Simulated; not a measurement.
# Charge state +1 of Hf_Ga in Ga2O3 (C2/m)

How does the lattice of Ga2O3 (C2/m) respond to Hf_Ga at charge +1, and which states lie at the filling edge? The model is a cell of 120 host atoms with 1 Ga taken out and 1 Hf put in.

Program: an electronic-structure code. Level of theory: plane-wave PAW DFT, r2SCAN; relaxation and single points of a defect supercell at fixed charge in a uniform background. Results are calculated unless marked as measured.

**1. The structure**

The cell holds 120 atoms: 47 Ga, 72 O and 1 Hf. Its edges and angles: a = 12.253 Å, b = 9.117 Å, c = 11.616 Å, α = 90.0°, β = 103.8°, γ = 90.0°. It derives from Ga2O3 (space group C2/m). Nearest the centre at fractional (0.591, 0.500, 0.397): Hf48 at 0.00 Å, O78 at 1.83 Å, O90 at 1.84 Å, O50 at 1.84 Å, O56 at 1.87 Å, Ga88 at 3.04 Å, Ga8 at 3.04 Å, Ga42 at 3.28 Å. The cell carries charge +1.

Known beforehand: the electronic dielectric constant, (4.07, 4.18, 4.18), and the static one, principal values (10.78, 10.83, 13.86), computed on the host (DFPT, PBEsol, on the r2SCAN cell), and a cell off the functional's own equilibrium shifts the ionic part.

The cell's shortest repeat is 9.1 Å.

**2. Relaxation, r2SCAN**

Each atom starts 0.05 Å or so off its site in a random direction: a symmetric start keeps its symmetry, and would miss off-centre moves and Jahn–Teller distortions. Forces are taken at one point at (¼, ¼, ¼). The cell holds 1 electron fewer than the neutral one, with a uniform background that keeps it neutral on the whole.

qp1.relax/input.yaml

```yaml
crystal:
  lattice:
    - [12.25319083, 0.0, -0.00523009]
    - [0.0, 3.03896096, 0.0]
    - [-1.38346229, 0.0, 5.64095242]
  atoms:
    - { symbol: Ga, position: [0.34129147, 0.0, 0.68554557] }
    - { symbol: Ga, position: [0.84129147, 0.5, 0.68554557] }
    - { symbol: Ga, position: [0.15870853, 0.5, 0.31445443] }
    - { symbol: Ga, position: [0.65870853, 0.0, 0.31445443] }
    - { symbol: Ga, position: [0.4094761, 0.5, 0.2051927] }
    - { symbol: Ga, position: [0.9094761, 0.0, 0.2051927] }
    - { symbol: Ga, position: [0.0905239, 0.0, 0.7948073] }
    - { symbol: Ga, position: [0.5905239, 0.5, 0.7948073] }
    - { symbol: O, position: [0.003746, 0.5, 0.74380369] }
    - { symbol: O, position: [0.503746, 0.0, 0.74380369] }
    - { symbol: O, position: [0.496254, 0.0, 0.25619631] }
    - { symbol: O, position: [0.996254, 0.5, 0.25619631] }
    - { symbol: O, position: [0.32666853, 0.5, 0.43647625] }
    - { symbol: O, position: [0.82666853, 0.0, 0.43647625] }
    - { symbol: O, position: [0.17333147, 0.0, 0.56352375] }
    - { symbol: O, position: [0.67333147, 0.5, 0.56352375] }
    - { symbol: O, position: [0.16419004, 0.0, 0.10911846] }
    - { symbol: O, position: [0.66419004, 0.5, 0.10911846] }
    - { symbol: O, position: [0.33580996, 0.5, 0.89088154] }
    - { symbol: O, position: [0.83580996, 0.0, 0.89088154] }
  supercell: [1, 3, 2]
  defects: [{ substitution: { at: 47, symbol: Hf } }]
total_charge: 1
basis:
  ecutwfc: 500
  xc_grid: 2
hamiltonian:
  xc: r2scan
  pseudopotentials: { kind: paw, paw: { folder: soft_1 } }
kpoints:
  mp_grid: { grid: [1, 1, 1], shift: [0.25, 0.25, 0.25] }
scf:
  occupations: { method: fixed }
  max_iter: 100
output:
  forces: true
  charged_corrections:
    epsilon: [4.07, 4.18, 4.18]
    static_epsilon: [[11.02, 0.0, -0.83], [0.0, 10.83, 0.0], [-0.83, 0.0, 13.62]]
relax:
  f_tol: 0.02
  max_steps: 80
  random_displacement: { amplitude: 0.05, seed: 1086 }
checkpoint:
  write: "../qp1.relax.run"
  compress: false
  write_wavefunctions: true
  write_every: 100000
```

The run is started by

```sh
dft run input.yaml --threads 32 --pin off --max-ram 56524MiB --backend cuda --events-out ev --progress --plain --runs-dir out --max-vram 78GiB
```

Log:

```text
Engine: dft, aarch64-unknown-linux-gnu
[...]
Pseudopotential: Ga, paw, valence charge 13, recommended cutoff 500 eV (meta_gga), soft_1/Ga.paw
Pseudopotential: O, paw, valence charge 6, recommended cutoff 500 eV (meta_gga), soft_1/O.paw
Pseudopotential: Hf, paw, valence charge 26, recommended cutoff 500 eV (meta_gga), soft_1/Hf.paw
Functional definition: r2SCAN
[...]
Crystal: 120 atoms, lattice volume = 1260.180 Å³
Basis set: ecut = 500 eV, 32007 PW (Γ), exchange–correlation on 180×144×180 points (8 copies of the dense FFT grid, shifted against one another)
Bands: 654, of which v1, the nominal top of the filled ones, is band 534 counted from 1 (533 counted from 0)
[...]
k-points: 1
[...]
SCF 1 converged in 10 iterations: F = -234887.465207 eV  dr2 = 2.33e-6
[...]
relax step   1: F+E_penalty+E_count = -234887.46520720 eV  Δ(F+E_penalty+E_count) = +0.000e0 eV  max|allowed force component| = 4.243e0 eV/Å  Δτ_max = 0.0000 Å  (10 SCF iters, dr2 threshold 1.00e-5 eV [...]
[...]
SCF iter   1: F=—  HF=-234890.242498 eV  |F-HF|=—  |Δ(HF+E_count)|=         —  Δρ=1.81e-2  dr2=1.56e0  dr2_τ=5.89e0  ethr=1.47e-4  ⟨swp⟩=1.0  Hψ=2467  notcnv=0  defer=116
[...]
SCF iter   2: F=—  HF=-234890.459188 eV  |F-HF|=—  |Δ(HF+E_count)|=   2.17e-1  Δρ=9.04e-3  dr2=3.57e-1  dr2_τ=1.47e-2  ethr=1.47e-4  ⟨swp⟩=2.0  Hψ=1074  notcnv=0  defer=117
[...]
SCF 2 converged in 7 iterations: F = -234890.441068 eV  dr2 = 2.01e-5
[...]
relax step   6: F+E_penalty+E_count = -234891.34573820 eV  Δ(F+E_penalty+E_count) = -9.560e-4 eV  max|allowed force component| = 1.710e-2 eV/Å  Δτ_max = 0.0036 Å  (7 SCF iters, accepted)
[...]
SCF 7 converged in 2 iterations: F = -234891.345738 eV  dr2 = 1.45e-8
[...]
SCF converged after 2 iterations
[...]
```

It took 13 s on 1 × NVIDIA GB200 with 32 threads of Arm Neoverse V2, shared host; peak memory 2.7 GiB.

Step by step:

| step | energy less that of the first step (eV) | largest force component (eV/Å) |
| --- | --- | --- |
| 1 | 0.0000 | 4.2427 |
| 2 | -2.9759 | 1.2191 |
| 3 | -3.8415 | 0.5694 |
| 4 | -3.8756 | 0.1279 |
| 5 | -3.8796 | 0.0377 |
| 6 | -3.8805 | 0.0171 |

The atoms that moved most (Å, from the sites as typed, ahead of the random displacement, the mean shift of all atoms taken out):

| atom | dx | dy | dz | length |
| --- | --- | --- | --- | --- |
| O78 | 0.038 | 0.000 | 0.108 | 0.114 |
| O56 | 0.071 | -0.001 | -0.087 | 0.113 |
| Ga64 | -0.006 | -0.028 | 0.092 | 0.096 |
| Ga104 | -0.005 | 0.027 | 0.092 | 0.096 |
| O59 | 0.085 | 0.000 | -0.006 | 0.085 |
| O50 | -0.019 | -0.080 | 0.000 | 0.082 |
| O90 | -0.019 | 0.080 | 0.000 | 0.082 |
| Ga42 | 0.060 | 0.000 | -0.044 | 0.074 |

The largest force component ends at 0.0171 eV/Å, within the tolerance of 0.02 eV/Å. The energy fell by 3.88 eV, counted from the randomly displaced start.

Neighbours of Hf48 at the end:

| atom | distance (Å) |
| --- | --- |
| O78 | 1.929 |
| O50 | 1.932 |
| O90 | 1.932 |
| O56 | 1.965 |
| Ga88 | 3.100 |
| Ga8 | 3.100 |
| O100 | 3.197 |
| O60 | 3.198 |
| O59 | 3.242 |

**3. Single point**

Defect states can disperse in a cell of this size, so the energy is taken again at a 2×2×2 shifted mesh, on the relaxed structure. This run also reports how far each state near the gap is spread.

The sampling is now a 2×2×2 shifted mesh.

qp1.point/input.yaml

```yaml
crystal:
  checkpoint: "../qp1.relax.run"
  host: checkpoint
total_charge: 1
basis:
  ecutwfc: 500
  xc_grid: 2
hamiltonian:
  xc: r2scan
  pseudopotentials: { kind: paw, paw: { folder: soft_1 } }
kpoints:
  mp_grid: { grid: [2, 2, 2], shift: [0.5, 0.5, 0.5] }
scf:
  occupations: { method: fermi_dirac, width: 0.01 }
  max_iter: 100
output:
  forces: true
  eigenvalues: true
  charged_corrections:
    epsilon: [4.07, 4.18, 4.18]
    static_epsilon: [[11.02, 0.0, -0.83], [0.0, 10.83, 0.0], [-0.83, 0.0, 13.62]]
    defect_position: [0.590524, 0.5, 0.397404]
  eigenstates: { localisation: true }
  populations: true
  band_densities: [{ bands: [v1, v1] }, { bands: [c1, c1] }]
  write_density: true
  write_potential: true
  volumetric_format: npy
  elf: true
checkpoint:
  read: "../qp1.relax.run"
  write: "../qp1.point.run"
  compress: false
  write_wavefunctions: false
  write_every: 100000
```

Log:

```text
crystal.checkpoint: the structure is that of <dir>, a `relax` run, at its step 6: its result, under r2scan at a charge of 1 e; 120 atoms read, 0 with a starting moment; crystal.structure_sha256 for th [...]
[...]
Crystal: 120 atoms, lattice volume = 1260.180 Å³
Basis set: ecut = 500 eV, 32007 PW (Γ), exchange–correlation on 180×144×180 points (8 copies of the dense FFT grid, shifted against one another)
Bands: 654, of which v1, the nominal top of the filled ones, is band 534 counted from 1 (533 counted from 0)
[...]
SCF iter   2: F=—  HF=-234891.334491 eV  |F-HF|=—  |Δ(HF+E_count)|=   4.70e-3  Δρ=3.67e-5  dr2=4.39e-6  dr2_τ=3.09e-7  ethr=1.54e-9  ⟨swp⟩=1.0  Hψ=2616  notcnv=0
[...]
SCF iter   4: F=-234891.334491 eV  HF=-234891.334491 eV  |F-HF|=2.01e-9  |Δ(HF+E_count)|=   7.44e-8  Δρ=1.23e-6  dr2=1.23e-8  dr2_τ=1.20e-9  ethr=9.36e-12  ⟨swp⟩=11.0  Hψ=21784  notcnv=0
SCF 1 converged in 4 iterations: F = -234891.334491 eV  dr2 = 1.23e-8
[...]
SCF converged after 4 iterations
[...]
--- Löwdin populations: 120 sites ---
[...]
spilling = 0.002661 (of n_electrons = 1068.000000)
--- Band densities, each state counted as filled ---
[...]
```

It took 6.7 s on 1 × NVIDIA GB200 with 32 threads; peak memory 4 GiB; 80 s of CPU time.

Under r2SCAN at a 2×2×2 shifted mesh the largest force component on this structure is 0.02 eV/Å.

States next to the filling edge at the first k-point, on the run's own zero (eigenstates.tsv). The participation number counts the atoms that a state is spread over, of 120; bands count from 0.

| spin | band | energy (eV) | occupation | participation | largest share on | share |
| --- | --- | --- | --- | --- | --- | --- |
| both | 528 | 7.691 | 2.00 | 15.7 | O52 | 0.11 |
| both | 529 | 7.709 | 2.00 | 42.6 | O79 | 0.05 |
| both | 530 | 7.723 | 2.00 | 16.1 | O31 | 0.13 |
| both | 531 | 7.763 | 2.00 | 25.5 | O69 | 0.09 |
| both | 532 | 7.781 | 2.00 | 22.4 | O12 | 0.09 |
| both | 533 | 7.821 | 2.00 | 47.7 | O37 | 0.04 |
| both | 534 | 11.797 | 0.00 | 117.1 | Ga8 | 0.01 |
| both | 535 | 12.599 | 0.00 | 116.5 | Ga88 | 0.01 |
| both | 536 | 12.758 | 0.00 | 117.5 | Ga88 | 0.01 |
| both | 537 | 13.424 | 0.00 | 87.2 | Hf48 | 0.06 |
| both | 538 | 13.534 | 0.00 | 4.2 | Hf48 | 0.47 |

Under r2SCAN at the first k-point of a 2×2×2 shifted mesh, the highest filled state is spread over 48 of 120 atoms, and the lowest empty one, 3.98 eV above it, is spread over 117 of 120 atoms.

From the caveats of place-levels on the r2SCAN run of this state at a 2×2×2 shifted mesh, each cut to its opening words:

- charge +1: it parts from the run at its places by a charge that spreads by about 5.6 Å along one vector (2.1 Å or more is wide), by its potential at epsilon [4.07, 4.18, [...]

**4. Summary of results**

| Item | Value |
| --- | --- |
| charge | +1 |
| total moment | none, the run has no spin polarisation |
| energy gained in the first finished relaxation of this state as set up | 3.88 eV, from the randomly displaced start |
| largest displacement from the ideal sites | 0.11 Å |
| neighbours of Hf48 | O 1.93, O 1.93, O 1.93, O 1.97, Ga 3.10, Ga 3.10 Å |
| move of Hf48 off its site | 0.03 Å |
| highest filled state at the first k-point | spread over 48 of 120 atoms |
| lowest empty state at the first k-point | 3.98 eV above it, spread over 117 of 120 atoms |

At charge +1 the cell relaxes by 3.88 eV from its start (a figure that depends in part on that start) in its first finished relaxation; after the last one (r2SCAN) atoms stand up to 0.11 Å from the ideal sites; at the first k-point the highest filled state is spread over 48 of 120 atoms and the lowest empty one lies 3.98 eV above it. place-levels (r2SCAN) holds charge +1 at 0 μB, and puts (+1/0) at 3.05 eV (with band filling) (no change of the lowest state) above the valence top, with a gap of 3.04 eV. The energy fell by 3.881 eV from the randomly displaced start; against the sites as typed, O78 ends farthest off, by 0.11 Å, once the mean shift is taken out. Against a neutral run at the same places, place-levels reads the difference in charge as wide (5.56 Å where it is widest against the cell, wide from 2.06 Å); the carrier so read can be that of either run. Keep in mind: r2SCAN makes the gap too small and tends to spread out bound carriers; spin–orbit coupling, which can matter with heavy atoms, is left out.

[Logs are printed without paths, hosts, clocks, repeated set-up lines and the standing remarks that a program may print on its own settings, such as how far it seeks lower states.]

[Hosts, paths, dates, database ids (printed as entryN), source tags and the programs' standing remarks are cut or masked in the printed files.]

[A defect's name tells the site on which it was built; relaxed atoms can leave that site.]

[For some hosts the program warned that the k-mesh of the response run may be too coarse for force constants and the static dielectric constant; such warnings are not shown here.]
